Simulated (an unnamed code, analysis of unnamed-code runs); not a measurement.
# Charge state +1 of V_Br in LiBr (Fm-3m)

Wanted: the geometry of V_Br at charge +1 in LiBr (Fm-3m), and the states that it brings. We take a cell of 54 host atoms with 1 Br taken out.

Method: plane-wave PAW DFT, LDA; relaxation and single points of a defect supercell at fixed charge in a uniform background, in the unnamed code.

**1. Set-up**

The cell holds 53 atoms: 27 Li and 26 Br. Cell: a = 11.265 Å, b = 11.265 Å, c = 11.265 Å, α = 60.0°, β = 60.0°, γ = 60.0°. It derives from LiBr (space group Fm-3m). Nearest the centre at fractional (0.500, 0.500, 0.500): Li28 at 2.66 Å, Li32 at 2.66 Å, Li44 at 2.66 Å, Li34 at 2.66 Å, Li50 at 2.66 Å, Li46 at 2.66 Å, Br12 at 3.75 Å, Br16 at 3.75 Å. The cell carries charge +1.

Structure file:

```xyz
53
Lattice="0.0000 7.9654 7.9654 7.9654 0.0000 7.9654 7.9654 7.9654 0.0000" Properties=species:S:1:pos:R:3 pbc="T T T"
Li    0.0000    0.0000    0.0000
Br    2.6551    2.6551    2.6551
Li    2.6551    2.6551    0.0000
Br    5.3103    5.3103    2.6551
Li    5.3103    5.3103    0.0000
Br    7.9654    7.9654    2.6551
Li    2.6551    0.0000    2.6551
Br    5.3103    2.6551    5.3103
Li    5.3103    2.6551    2.6551
Br    7.9654    5.3103    5.3103
Li    7.9654    5.3103    2.6551
Br   10.6205    7.9654    5.3103
Li    5.3103    0.0000    5.3103
Br    7.9654    2.6551    7.9654
Li    7.9654    2.6551    5.3103
Br   10.6205    5.3103    7.9654
Li   10.6205    5.3103    5.3103
Br   13.2757    7.9654    7.9654
Li    0.0000    2.6551    2.6551
Br    2.6551    5.3103    5.3103
Li    2.6551    5.3103    2.6551
Br    5.3103    7.9654    5.3103
Li    5.3103    7.9654    2.6551
Br    7.9654   10.6205    5.3103
Li    2.6551    2.6551    5.3103
Br    5.3103    5.3103    7.9654
Li    5.3103    5.3103    5.3103
Li    7.9654    7.9654    5.3103
Br   10.6205   10.6205    7.9654
Li    5.3103    2.6551    7.9654
Br    7.9654    5.3103   10.6205
Li    7.9654    5.3103    7.9654
Br   10.6205    7.9654   10.6205
Li   10.6205    7.9654    7.9654
Br   13.2757   10.6205   10.6205
Li    0.0000    5.3103    5.3103
Br    2.6551    7.9654    7.9654
Li    2.6551    7.9654    5.3103
Br    5.3103   10.6205    7.9654
Li    5.3103   10.6205    5.3103
Br    7.9654   13.2757    7.9654
Li    2.6551    5.3103    7.9654
Br    5.3103    7.9654   10.6205
Li    5.3103    7.9654    7.9654
Br    7.9654   10.6205   10.6205
Li    7.9654   10.6205    7.9654
Br   10.6205   13.2757   10.6205
Li    5.3103    5.3103   10.6205
Br    7.9654    7.9654   13.2757
Li    7.9654    7.9654   10.6205
Br   10.6205   10.6205   13.2757
Li   10.6205   10.6205   10.6205
Br   13.2757   13.2757   13.2757
```

Screening for the image-charge correction: ε∞ = 3.56, ε0 = 12.63, from a response run on this crystal (DFPT, PBEsol) at that run's own cell.

The cell's shortest repeat is 11.3 Å.

**2. Relaxing the atoms, LDA**

Each atom starts 0.05 Å or so off its site in a random direction: a symmetric start keeps its symmetry, and would miss off-centre moves and Jahn–Teller distortions. Forces are taken at the zone centre alone. The cell holds 1 electron fewer than the neutral one, with a uniform background that keeps it neutral on the whole.

File qp1.relax_smeared/input.yaml:

```yaml
crystal:
  lattice:
    - [0.0, 2.65513697, 2.65513697]
    - [2.65513697, 0.0, 2.65513697]
    - [2.65513697, 2.65513697, 0.0]
  atoms:
    - { symbol: Li, position: [0.0, 0.0, 0.0] }
    - { symbol: Br, position: [0.5, 0.5, 0.5] }
  supercell: [3, 3, 3]
  defects: [{ vacancy: 27 }]
total_charge: 1
basis:
  ecutwfc: 420
  xc_grid: 2
hamiltonian:
  xc: lda
kpoints:
  mp_grid: { grid: [1, 1, 1] }
scf:
  occupations: { method: fermi_dirac, width: 0.01 }
  max_iter: 60
output:
  forces: true
  charged_corrections: { epsilon: 3.56, static_epsilon: 12.63 }
relax:
  f_tol: 0.01
  max_steps: 80
  random_displacement: { amplitude: 0.05, seed: 7 }
checkpoint:
  write: "../qp1.relax_smeared.run"
  compress: false
  write_wavefunctions: true
  write_every: 100000
```

Started as:

```sh
$ dft run input.yaml --threads 4 --pin off --max-ram 7536MiB --backend cpu --events-out ev --progress --plain --runs-dir out
```

Numbers of over 12 decimals in the logs are rounded to 6 here.

Output:

```text
[... repeated set-up lines and file paths are left out, and long positions are rounded to six places ...]
Engine: dft, x86_64-unknown-linux-gnu
Pseudopotentials: kind: paw
Pseudopotential: Li, paw, valence charge 3, recommended cutoff 420 eV (normal), Li.paw
Pseudopotential: Br, paw, valence charge 7, recommended cutoff 420 eV (normal), Br.paw
Functional definition: SPW92
  exchange = slater_x
  correlation = pw_c
Crystal: 53 atoms, lattice volume = 1010.775 Å³
Basis set: ecut = 420 eV, 19795 PW (Γ), exchange–correlation on 160×160×160 points (8 copies of the dense FFT grid, shifted against one another)
Bands: 184, of which v1, the nominal top of the filled ones, is band 131 counted from 1 (130 counted from 0)
Symmetry: 1 space group operations
k-points: 1
Non-local potential: Li, projectors of the file, l = 0: 3, l = 1: 2, l = 2: 1
Non-local potential: Br, projectors of the file, l = 0: 2, l = 1: 2, l = 2: 2
PAW form: soft (Blöchl's): semilocal exchange-correlation on the pseudo side does not see the compensation charge
PAW frozen core: Br, regenerated for the run's functional, and the local potential with it (the file was generated under x = pbe(κ = 0.804, μ = 0.219515), c = pbe(β = 0.066725))
PAW one-centre angular grid: Li, 110 points (default); XC on 64 Gauss nodes
PAW one-centre angular grid: Br, 110 points (default); XC on 64 Gauss nodes
Initial density: superposition of atomic densities (neutral atoms scaled as one to the charged cell's electrons: chi_scale 0, normalization atom), corrected by the library's trained network
Initial wavefunctions: pseudopotential atomic-orbital guess
Functional: x = slater, c = lda
SCF iter   1: F=—  HF=-75569.637674 eV  |F-HF|=—  |Δ(HF+E_count)|=         —  Δρ=5.23e-3  dr2=4.18e-1  ethr=1.77e-3  ⟨swp⟩=8.0  Hψ=932  notcnv=0  defer=24
preconditioner: auto → Resta (q_TF=auto, 2.179 Å⁻¹)  ε∞=3.1  [insulator: Δε(μ)=3.124 eV  Ē_g=11.763 eV  σ=0.010 eV  W_gap=1.00  n_scr=168 (ndim 8)  ℏωp=16.8 eV  f_vac=0.000  D(μ)=0.00/eV (n_scr^D=0)  ε∞_Penn≈3.1]
SCF iter   2: F=—  HF=-75569.443960 eV  |F-HF|=—  |Δ(HF+E_count)|=   1.94e-1  Δρ=2.20e-3  dr2=8.50e-2  ethr=1.60e-4  ⟨swp⟩=3.0  Hψ=352  notcnv=0  defer=44
SCF iter   3: F=—  HF=-75569.410607 eV  |F-HF|=—  |Δ(HF+E_count)|=   3.34e-2  Δρ=5.72e-4  dr2=1.12e-2  ethr=3.24e-5  ⟨swp⟩=3.0  Hψ=282  notcnv=0  defer=44
SCF iter   4: F=—  HF=-75569.411876 eV  |F-HF|=—  |Δ(HF+E_count)|=   1.27e-3  Δρ=1.57e-4  dr2=8.09e-4  ethr=4.27e-6  ⟨swp⟩=3.0  Hψ=236  notcnv=0  defer=44
SCF iter   5: F=—  HF=-75569.413170 eV  |F-HF|=—  |Δ(HF+E_count)|=   1.29e-3  Δρ=3.81e-5  dr2=3.71e-5  ethr=3.09e-7  ⟨swp⟩=2.0  Hψ=265  notcnv=0  defer=44
SCF iter   6: F=—  HF=-75569.413195 eV  |F-HF|=—  |Δ(HF+E_count)|=   2.54e-5  Δρ=1.06e-5  dr2=2.74e-6  ethr=1.42e-8  ⟨swp⟩=2.0  Hψ=243  notcnv=0  defer=44
SCF iter   7: F=-75569.413195 eV  HF=-75569.413195 eV  |F-HF|=1.95e-8  |Δ(HF+E_count)|=   4.72e-8  Δρ=2.57e-6  dr2=1.09e-7  ethr=9.54e-10  ⟨swp⟩=4.0  Hψ=525  notcnv=0
SCF 1 converged in 7 iterations: F = -75569.413195 eV  dr2 = 1.09e-7
  greatest PAW one-centre occupation: 1.000 electrons in one spin orbital (limit 2), on the Li atom at site 16 (counted from 0), in its partial waves of l = 0
relax step   1: F+E_penalty+E_count = -75569.41319543 eV  Δ(F+E_penalty+E_count) = +0.000e0 eV  max|allowed force component| = 7.119e-1 eV/Å  Δτ_max = 0.0000 Å  (7 SCF iters, dr2 threshold 2.50e-6 eV, accepted)
[... the SCF cycles and remarks between the steps are left out from here to the last step ...]
relax step   2: F+E_penalty+E_count = -75570.12963794 eV  Δ(F+E_penalty+E_count) = -7.164e-1 eV  max|allowed force component| = 2.174e-1 eV/Å  Δτ_max = 0.1950 Å  (6 SCF iters, dr2 threshold 3.17e-5 eV, accepted)
relax step   3: F+E_penalty+E_count = -75570.22510041 eV  Δ(F+E_penalty+E_count) = -9.546e-2 eV  max|allowed force component| = 5.374e-2 eV/Å  Δτ_max = 0.1389 Å  (6 SCF iters, dr2 threshold 2.95e-6 eV, accepted)
relax step   4: F+E_penalty+E_count = -75570.23111602 eV  Δ(F+E_penalty+E_count) = -6.016e-3 eV  max|allowed force component| = 2.841e-3 eV/Å  Δτ_max = 0.0276 Å  (5 SCF iters, dr2 threshold 1.81e-7 eV, accepted)
iter 1 solved again at ethr=3.88e-11 eV; its pass at ethr=3.10e-3 eV (dr2=1.02e-7 eV) is discarded
SCF iter   1: F=—  HF=-75570.231116 eV  |F-HF|=—  |Δ(HF+E_count)|=         —  Δρ=2.05e-6  dr2=1.02e-7  ethr=3.88e-11  ⟨swp⟩=1.0  Hψ=512  notcnv=0  defer=44
SCF iter   2: F=-75570.231116 eV  HF=-75570.231116 eV  |F-HF|=7.78e-8  |Δ(HF+E_count)|=   7.18e-8  Δρ=1.19e-6  dr2=4.07e-8  ethr=3.82e-11  ⟨swp⟩=2.0  Hψ=433  notcnv=0
SCF 5 converged in 2 iterations: F = -75570.231116 eV  dr2 = 4.07e-8
relax step   5: F+E_penalty+E_count = -75570.23111604 eV  Δ(F+E_penalty+E_count) = -1.771e-8 eV  max|allowed force component| = 2.854e-3 eV/Å  Δτ_max = 0.0000 Å  (2 SCF iters, accepted)
NSCF: frozen V_eff on 1 k-points
the band table was solved once a step of the walk had ended and its energy, with any forces and stress, was formed, with the checks that follow a solve (981 applications of the Hamiltonian). They found nothing against the state; [...]
SCF converged after 2 iterations
Free energy (F): -75570.231116 eV
Harris-Foulkes:  -75570.231116 eV  (|F-HF|=7.78e-8)
Internal energy: -75570.231116 eV  (E = F + TS)
E sigma→0 (E₀):  -75570.231116 eV
Fermi energy:    4.613833 eV
--- Per-component energies (eV) ---
  E_band       = -2592.332170
  E_kinetic    = 4113.657410
  E_local      = -8245.723924  (includes V_loc(G=0)·N_el)
  E_nonlocal   = 979.177589
  E_hartree    = 2161.143260
  E_xc         = -7109.082849
  E_vxc        = -3137.773497  (∫ρ·V_xc dr)
  E_paw        = -56675.818946  (= ΣΔE_a)
  E_vpaw       = -623.951945  (= ΣTr[D̂ρ^β])
  E_aug_tail   = 0.000034  (compensation charges beyond the density's cutoff)
  E_ewald      = -10798.952984
  E_core_change = 5.369294  (= ΣΔE_core)
  E_smearing   = -0.000000  (= −TS)
  E_closure    = -0.000000  (closes the sum)
  E_deformation_potential = 11.474178  (in the stress; not in F)
  Σ components = -75570.231116   (vs F -75570.231116, Δ=0.00e0)
--- Forces (eV/Å), atoms counted from 1 ---
  atom   1  Li     0.00036901    -0.00033483    -0.00008801
  atom   2  Br     0.00047145    -0.00026451     0.00043148
  [... 9 atoms left out ...]
  atom  12  Br    -0.00044115     0.00053903     0.00139319
  [... 3 atoms left out ...]
  atom  16  Br     0.00064395     0.00010270     0.00022499
  [... 11 atoms left out ...]
  atom  28  Li    -0.00046721     0.00099223     0.00285441
  atom  29  Br    -0.00002523    -0.00023023    -0.00026799
  [... 1 atom left out ...]
  atom  31  Br    -0.00011957     0.00054236    -0.00088446
  atom  32  Li    -0.00089957     0.00274782    -0.00036196
  [... 1 atom left out ...]
  atom  34  Li    -0.00250333    -0.00020200    -0.00053040
  [... 9 atoms left out ...]
  atom  44  Li     0.00243225    -0.00017208    -0.00053625
  [... 1 atom left out ...]
  atom  46  Li     0.00039940    -0.00258335     0.00067535
  [... 3 atoms left out ...]
  atom  50  Li    -0.00033081    -0.00041327    -0.00285264
  [... 3 atoms left out ...]
  max |Σ_I F_I| component: 3.24e-6 eV/Å
--- Charged-cell corrections in eV (Makov–Payne, q = +1.000 e, ε = 12.630) ---
  F (periodic)     = -75570.231116  (uncorrected; the corrections below are reported, never added to it)
  E_corr1          = +0.164061  (monopole, q²α_M/2εL)
  F Makov-Payne    = -75570.067055  (F + E_corr1; no measured alignment; for a localised charge, not one spread in a band: unchecked)
  no potential alignment in this run, which stands beside a crystal: run the host's input off dft write-host-input, and read the two finished runs by dft place-levels (neither reads a slab, a wire or a sheet, whose cell leaves a vacuum)
--- Band table (eV) ---
  k-point 0: bands = ["-40.7369", "-40.7368", "-40.7367", "-40.7366", [... 176 left out ...] "11.1958", "11.3858", "11.3859", "11.5607"]
--- Relaxed structure (5 steps of the walk, 5 accepted, 0 SCFs on fresh bases) ---
  F+E_penalty+E_count = -75570.23111604 eV   max|allowed force component| = 2.854e-3 eV/Å
  atoms:
    - { symbol: Li, position: [-0.000732, 0.000443, 5.154632888444257e-5] }
    - { symbol: Br, position: [0.165677, 0.166844, 0.166544] }
    [... 9 atoms left out ...]
    - { symbol: Br, position: [0.171581, 0.500455, 0.827694] }
    [... 3 atoms left out ...]
    - { symbol: Br, position: [0.171819, 0.827895, 0.500076] }
    [... 11 atoms left out ...]
    - { symbol: Li, position: [0.315600, 0.317085, 0.683550] }
    - { symbol: Br, position: [0.499223, 0.500504, 0.827542] }
    [... 1 atom left out ...]
    - { symbol: Br, position: [0.499253, 0.828058, 0.172519] }
    - { symbol: Li, position: [0.315708, 0.684036, 0.316585] }
    [... 1 atom left out ...]
    - { symbol: Li, position: [0.315796, 0.683982, 0.683545] }
    [... 9 atoms left out ...]
    - { symbol: Li, position: [0.682774, 0.316980, 0.316551] }
    [... 1 atom left out ...]
    - { symbol: Li, position: [0.682733, 0.316893, 0.683578] }
    [... 3 atoms left out ...]
    - { symbol: Li, position: [0.682726, 0.684011, 0.316637] }
    [... 3 atoms left out ...]
```

The job ended after 14 s (4 threads of Intel Xeon Platinum 8259CL at 2.50GHz (Skylake/Cascade Lake), shared host; peak memory 1.1 GiB; 50 s of CPU time).

The steps of the relaxation:

```csv
step,energy less that of the first step (eV),largest force component (eV/Å)
1,0.0000,0.7119
2,-0.7164,0.2174
3,-0.8119,0.0537
4,-0.8179,0.0028
5,-0.8179,0.0029
```

The atoms that moved most (Å, from the sites as typed, ahead of the random displacement, the mean shift of all atoms taken out):

```
atom      dx      dy      dz  length
Li44  -0.268   0.000   0.000   0.268
Li28   0.001  -0.001  -0.268   0.268
Li50   0.001   0.000   0.268   0.268
Li46  -0.001   0.268  -0.001   0.268
Li32   0.000  -0.268   0.000   0.268
Li34   0.268   0.000   0.001   0.268
Br16  -0.047   0.047   0.000   0.067
Br22   0.047   0.000   0.047   0.066
```

The largest force component ends at 0.0029 eV/Å, within the tolerance of 0.01 eV/Å. The energy fell by 0.82 eV, counted from the randomly displaced start.

The atoms nearest to the centre after the run:

| atom | distance (Å) |
| --- | --- |
| Li46 | 2.918 |
| Li44 | 2.919 |
| Li50 | 2.921 |
| Li28 | 2.926 |
| Li34 | 2.928 |
| Li32 | 2.929 |
| Br45 | 3.684 |
| Br39 | 3.684 |
| Br43 | 3.684 |
| Br22 | 3.687 |
| Br24 | 3.687 |
| Br29 | 3.688 |
| Br26 | 3.691 |
| Br31 | 3.692 |
| Br33 | 3.693 |
| Br16 | 3.695 |

(Part 1 of 2 ends here.)

[Logs are printed without paths, hosts, clocks, repeated set-up lines and the standing remarks that a program may print on its own settings, such as how far it seeks lower states.]

[Hosts, paths, dates, database ids (printed as entryN), source tags and the programs' standing remarks are cut or masked in the printed files.]

[A defect's name tells the site on which it was built; relaxed atoms can leave that site.]

[For some hosts the program warned that the k-mesh of the response run may be too coarse for force constants and the static dielectric constant; such warnings are not shown here.]
